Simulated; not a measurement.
# Charge state 0 of Mg_i (void) in C (Fd-3m), part 2 of 2

How does the lattice of C (Fd-3m) respond to Mg_i (void) at charge 0, and which states lie at the filling edge? The model is a cell of 128 host atoms with 1 Mg put in.

Plane-wave PAW DFT, PBEsol; relaxation and single points of a defect supercell.

So far. Step 2 (Relaxing the atoms, PBEsol): Among the bonds that opened: C56–C63 1.54 to 2.44 Å.

## Step 3: Single point on the relaxed structure

Level of this step: plane-wave PAW DFT, PBEsol; single point of a neutral defect supercell on the structure relaxed with PBEsol; PAW set soft_1.

The relaxed structure is kept and the sampling changed to a 2×2×2 shifted mesh. This run also reports how far each state near the gap is spread.

The sampling is now a 2×2×2 shifted mesh.

The input, q0.point/input.yaml:

```yaml
crystal:
  checkpoint: "../q0.relax.run"
  host: checkpoint
basis:
  ecutwfc: 420
  xc_grid: 2
hamiltonian:
  xc: pbesol
  pseudopotentials: { kind: paw, paw: { folder: soft_1 }, xc_functional: pbe }
kpoints:
  mp_grid: { grid: [2, 2, 2], shift: [0.5, 0.5, 0.5] }
scf:
  occupations: { method: fermi_dirac, width: 0.01 }
  max_iter: 100
output:
  forces: true
  eigenvalues: true
  charged_corrections:
    epsilon: 5.87
    static_epsilon: 5.87
    defect_position: [0.1875, 0.6875, 0.6875]
  eigenstates: { localisation: true }
  populations: true
  band_densities: [{ bands: [v1, v1] }, { bands: [c1, c1] }]
  write_density: true
  write_potential: true
  volumetric_format: npy
  elf: true
checkpoint:
  read: "../q0.relax.run"
  write: "../q0.point.run"
  compress: false
  write_wavefunctions: false
  write_every: 100000
```

Started as:

```
$ dft run input.yaml --threads 4 --pin off --max-ram 7536MiB --backend cpu --events-out ev --progress --plain --runs-dir out
```

Numbers of over 12 decimals in the logs are rounded to 6 here.

What it wrote:

```text
[...]
crystal.checkpoint: the structure is that of <dir>, a `relax` run, at its step 22: its result, under pbesol at a charge of 0 e; 129 atoms read, 0 with a starting moment; crystal.structure_sha256 for this input is
[...]
Crystal: 129 atoms, lattice volume = 718.100 Å³
Basis set: ecut = 420 eV, 14163 PW (Γ), exchange–correlation on 144×144×144 points (8 copies of the dense FFT grid, shifted against one another)
Bands: 390, of which v1, the nominal top of the filled ones, is band 261 counted from 1 (260 counted from 0)
Symmetry: 1 space group operations
[...]
k-points: 4 of 8 (time reversal used)
[...]
iter 1 solved again at ethr=4.69e-6 eV; its pass at ethr=3.10e-3 eV (dr2=2.45e-2 eV) is discarded
[...]
SCF iter   6: F=-33467.542620 eV  HF=-33467.542620 eV  |F-HF|=4.07e-8  |Δ(HF+E_count)|=   1.56e-7  Δρ=3.14e-6  dr2=6.61e-8  ethr=1.92e-11  ⟨swp⟩=11.0  Hψ=10442  notcnv=0
SCF 1 converged in 6 iterations: F = -33467.542620 eV  dr2 = 6.61e-8
[...]
SCF converged after 6 iterations
Free energy (F): -33467.542620 eV
[...]
Internal energy: -33467.542620 eV  (E = F + TS)
E sigma→0 (E₀):  -33467.542620 eV
Fermi energy:    17.120410 eV
[...]
--- Forces (eV/Å), atoms counted from 1 ---
  atom   1  C      0.01510517     0.04793478     0.04084256
  atom   2  C     -0.03684330    -0.03100594    -0.04028743
  [... 21 atoms left out ...]
  atom  24  C     -0.03341482    -0.01387263    -0.02613840
  [... 5 atoms left out ...]
  atom  30  C     -0.02724617    -0.02921255    -0.02720068
  atom  31  C      0.08025016    -0.01770340     0.01610549
  atom  32  C     -0.02845797    -0.00854076    -0.11170846
  [... 21 atoms left out ...]
  atom  54  C     -0.02477858    -0.00944981    -0.03072963
  atom  55  C     -0.00933754     0.17117421    -0.00720287
  [... 5 atoms left out ...]
  atom  61  C      0.01856650    -0.01705297     0.08513225
  atom  62  C     -0.11588257    -0.00979412    -0.03353439
  atom  63  C      0.11326102     0.12999114     0.11477419
  [... 65 atoms left out ...]
  atom 129  Mg    -0.02527062     0.01544873    -0.03172988
  max |Σ_I F_I| component: 3.70e-5 eV/Å
--- Band table (eV) ---
[...]
[... further k-points left out ...]
--- Löwdin populations: 129 sites ---
  site symbol       q [e]
     0      C      3.9899
     1      C      3.9854
  [... 21 atoms left out ...]
    23      C      4.0885
  [... 5 atoms left out ...]
    29      C      4.0385
    30      C      4.1283
    31      C      4.0627
  [... 21 atoms left out ...]
    53      C      4.0887
    54      C      4.0806
  [... 5 atoms left out ...]
    60      C      4.1286
    61      C      4.0628
    62      C      4.4233
  [... 65 atoms left out ...]
   128     Mg      8.2466
  spilling = 0.003456 (of n_electrons = 522.000000)
--- Band densities, each state counted as filled ---
  window                                       electrons  max residual (eV)  cut levels
  bands: [v1, v1]                               2.000000             2.2e-9           0
  bands: [c1, c1]                               2.000000             1.3e-4           0
```

Wall time 1.9 min (4 threads of Arm Neoverse V2, shared host); peak memory 4.8 GiB.

In the SCF lines HF is the Harris–Foulkes energy and dr2 the Hartree energy of the density residual, in eV; the loop may stop once dr2 is under the threshold and the program's other checks hold. Hψ counts applications of the Hamiltonian.

Under PBEsol at a 2×2×2 shifted mesh the largest force component on this structure is 0.21 eV/Å, so it isn't at rest in these settings.

From eigenstates.tsv, first k-point; energies on the run's zero. The participation number counts the atoms that a state is spread over, of 129; bands count from 0.

| spin | band | energy (eV) | occupation | participation | largest share on | share |
| --- | --- | --- | --- | --- | --- | --- |
| both | 255 | 12.462 | 2.00 | 123.3 | C41 | 0.01 |
| both | 256 | 12.960 | 2.00 | 126.4 | C63 | 0.01 |
| both | 257 | 13.200 | 2.00 | 106.2 | C56 | 0.03 |
| both | 258 | 13.481 | 2.00 | 124.4 | C39 | 0.01 |
| both | 259 | 14.539 | 2.00 | 11.4 | C56 | 0.22 |
| both | 260 | 16.247 | 2.00 | 7.7 | C63 | 0.27 |
| both | 261 | 17.672 | 0.00 | 36.2 | C55 | 0.09 |
| both | 262 | 17.933 | 0.00 | 59.9 | C62 | 0.04 |
| both | 263 | 18.041 | 0.00 | 75.2 | C31 | 0.04 |
| both | 264 | 18.079 | 0.00 | 75.1 | C31 | 0.04 |
| both | 265 | 18.230 | 0.00 | 117.7 | C65 | 0.02 |

Under PBEsol at the first k-point of a 2×2×2 shifted mesh, the highest filled state is spread over 8 of 129 atoms, and the lowest empty one, 1.43 eV above it, is spread over 36 of 129 atoms.

Löwdin populations of the atoms near the centre, and their excess over far atoms of the same element, which can also hold differences between inequivalent host sites (the log counts sites from 0):

| atom | distance from the centre (Å) | electrons | excess |
| --- | --- | --- | --- |
| Mg129 | 0.28 | 8.247 | - |
| C61 | 1.64 | 4.129 | 0.142 |
| C31 | 1.64 | 4.128 | 0.141 |
| C55 | 1.82 | 4.081 | 0.094 |
| C30 | 1.83 | 4.038 | 0.051 |
| C63 | 1.86 | 4.423 | 0.436 |
| C54 | 1.88 | 4.089 | 0.102 |
| C24 | 1.88 | 4.089 | 0.102 |

Smooth density of the highest filled band in the bc plane at fractional x = 0.188, through the centre, with atoms of C and Mg within 0.45 Å of it.

Ten steps, logarithmic in the rise over the least value, from '0' (0.00 Å⁻³) to '9' (0.34 Å⁻³), each cell a mean:
```
0000000000000000000000100000
0000000000001002210000000000
0000000001100002431132000011
1011001100111002442355212112
2011100110122101342367546412
1001111011022210100268779851
1000001000001101235226679974
2000000000000001334342327875
2000000000000001332021003554
1001000000000000232112100122
0000000000000000122101200011
1000000000000000001111100112
1000000000000000000112200011
0011000000000000000001110000
0011100000000000000000110000
0001111000000000000000000000
0000000000000000000000000000
0000000010000000000000000000
0000000111000000000000000000
0000000000000000000000000000
0000000000111000110000000000
0000000001121001111000000000
0000000000111101221000000000
0000000000000000111000000000
```
Columns run along b (10.1 Å), rows up along c (10.1 Å). Atoms in or near the plane, at fractional coordinates: C at (0.81, 0.74), Mg at (0.68, 0.71).

Smooth density of the lowest empty band in the bc plane at fractional x = 0.188, through the centre, with atoms of C and Mg within 0.45 Å of it.

Ten steps, logarithmic in the rise over the least value, from '0' (-0.05 × 1e-2 Å⁻³) to '9' (4.34 × 1e-2 Å⁻³), each cell a mean:
```
4433456654566544553334443333
3334455544677653443333333333
2344554335789864333345555432
3344554335789975333335776543
3333445334579985333444787643
4433234443346776543554576544
4543223554334566653445665433
3443222344433345541044666432
2343322234443345555433566532
4344334334444555554444456654
5543345433334554334556755555
5543334433334554346786886434
3432223333333443456888588643
3332222223333333346777557654
3343222223333333334555445554
3334333333333333333233234334
4334433433333333333224443345
5344443333333433433223443346
4344443222233332344332233344
3234544322233332233443333333
2244444322233333223333444433
2234444432234332332233344433
3223344333334433332222223333
4332356633445435543234432234
```
Columns run along b (10.1 Å), rows up along c (10.1 Å). Atoms in or near the plane, at fractional coordinates: C at (0.81, 0.74), Mg at (0.68, 0.71).

Valence density in the bc plane at fractional x = 0.188, through the centre, with atoms of C and Mg within 0.45 Å of it. It is the smooth field of the valence electrons, not physical close to the nuclei.

Values in units of 1e0 e/Å³, 13 rows by 16 columns, each cell a mean:
```
0.6 0.6 0.2 0.2 0.6 0.5 0.2 0.2 0.6 0.5 0.1 0.2 0.6 0.6 0.2 0.2
0.3 0.3 0.3 0.3 0.3 0.3 0.3 0.3 0.3 0.2 0.2 0.2 0.3 0.3 0.3 0.3
1.3 0.6 0.3 0.8 1.2 0.5 0.3 0.9 1.0 0.4 1.1 0.6 1.1 1.0 0.5 0.7
0.8 0.7 0.2 0.3 0.9 0.6 0.2 0.3 0.7 0.6 9.3 9.9 1.0 1.3 0.8 0.3
0.2 0.3 0.2 0.2 0.3 0.3 0.2 0.2 0.2 0.3 0.9 3.1 0.5 0.4 0.4 0.3
0.9 0.4 0.3 0.7 1.0 0.4 0.3 0.7 0.9 0.4 0.3 0.7 0.9 0.4 0.3 0.6
1.2 0.9 0.2 0.4 1.2 0.8 0.2 0.5 1.2 0.7 0.2 0.5 1.2 0.7 0.2 0.4
0.3 0.4 0.2 0.2 0.3 0.4 0.2 0.2 0.3 0.4 0.2 0.2 0.3 0.4 0.2 0.2
0.7 0.3 0.3 0.6 0.7 0.3 0.3 0.6 0.6 0.3 0.3 0.6 0.6 0.3 0.3 0.6
1.4 0.7 0.2 0.6 1.4 0.7 0.2 0.6 1.4 0.7 0.2 0.6 1.4 0.7 0.2 0.6
0.4 0.5 0.2 0.2 0.4 0.5 0.2 0.2 0.4 0.5 0.2 0.2 0.4 0.5 0.2 0.2
0.4 0.3 0.3 0.5 0.4 0.3 0.3 0.5 0.4 0.3 0.3 0.4 0.4 0.3 0.3 0.4
1.4 0.6 0.3 0.8 1.4 0.6 0.3 0.8 1.4 0.6 0.2 0.7 1.4 0.6 0.3 0.7
```
Columns run along b (10.1 Å), rows up along c (10.1 Å). Atoms in or near the plane, at fractional coordinates: C at (0.81, 0.74), Mg at (0.68, 0.71).

From the caveats of place-levels on the PBEsol run of this state at a 2×2×2 shifted mesh, each cut to its opening words:

- charge 0: the far atoms show a dipole or second moment of the defect's charge, for which the correction takes or leaves out 0.145 eV: further moments aren't read, and [...]

## Step 4: Results

```yaml
charge: 0
total_moment: none, the run has no spin polarisation
energy_gained_in_the_first_finished_relaxation_of_this_state_as_set_up: 15.78 eV, from the start as set up
largest_displacement_from_the_places_given_at_the_start: 0.51 Å
neighbours_of_mg129: C 1.71, C 1.74, C 1.80, C 1.81, C 1.81, C 1.91, C 1.91, C 1.95, C 1.95 Å
highest_filled_state_at_the_first_k_point: spread over 8 of 129 atoms
lowest_empty_state_at_the_first_k_point: 1.43 eV above it, spread over 36 of 129 atoms
```

**Reading.** At charge 0 the cell relaxes by 15.78 eV from its start (a figure that depends in part on that start) in its first finished relaxation; after the last one (PBEsol) atoms stand up to 0.51 Å from the places given at the start; at the first k-point the highest filled state is spread over 8 of 129 atoms and the lowest empty one lies 1.43 eV above it. place-levels (PBEsol) holds charge 0 at 0 μB, and puts (+1/0) at 2.50 eV above the valence top, with a gap of 4.02 eV. The energy fell by 15.779 eV from the randomly displaced start; against the sites as typed, C63 ends farthest off, by 0.51 Å, once the mean shift is taken out. Limits: PBEsol makes the gap too small and tends to spread out bound carriers; force components of up to 0.21 eV/Å remain in a run at the final settings.

[Logs are printed without paths, hosts, clocks, repeated set-up lines and the standing remarks that a program may print on its own settings, such as how far it seeks lower states.]

[Hosts, paths, dates, database ids (printed as entryN), source tags and the programs' standing remarks are cut or masked in the printed files.]

[A defect's name tells the site on which it was built; relaxed atoms can leave that site.]

[For some hosts the program warned that the k-mesh of the response run may be too coarse for force constants and the static dielectric constant; such warnings are not shown here.]
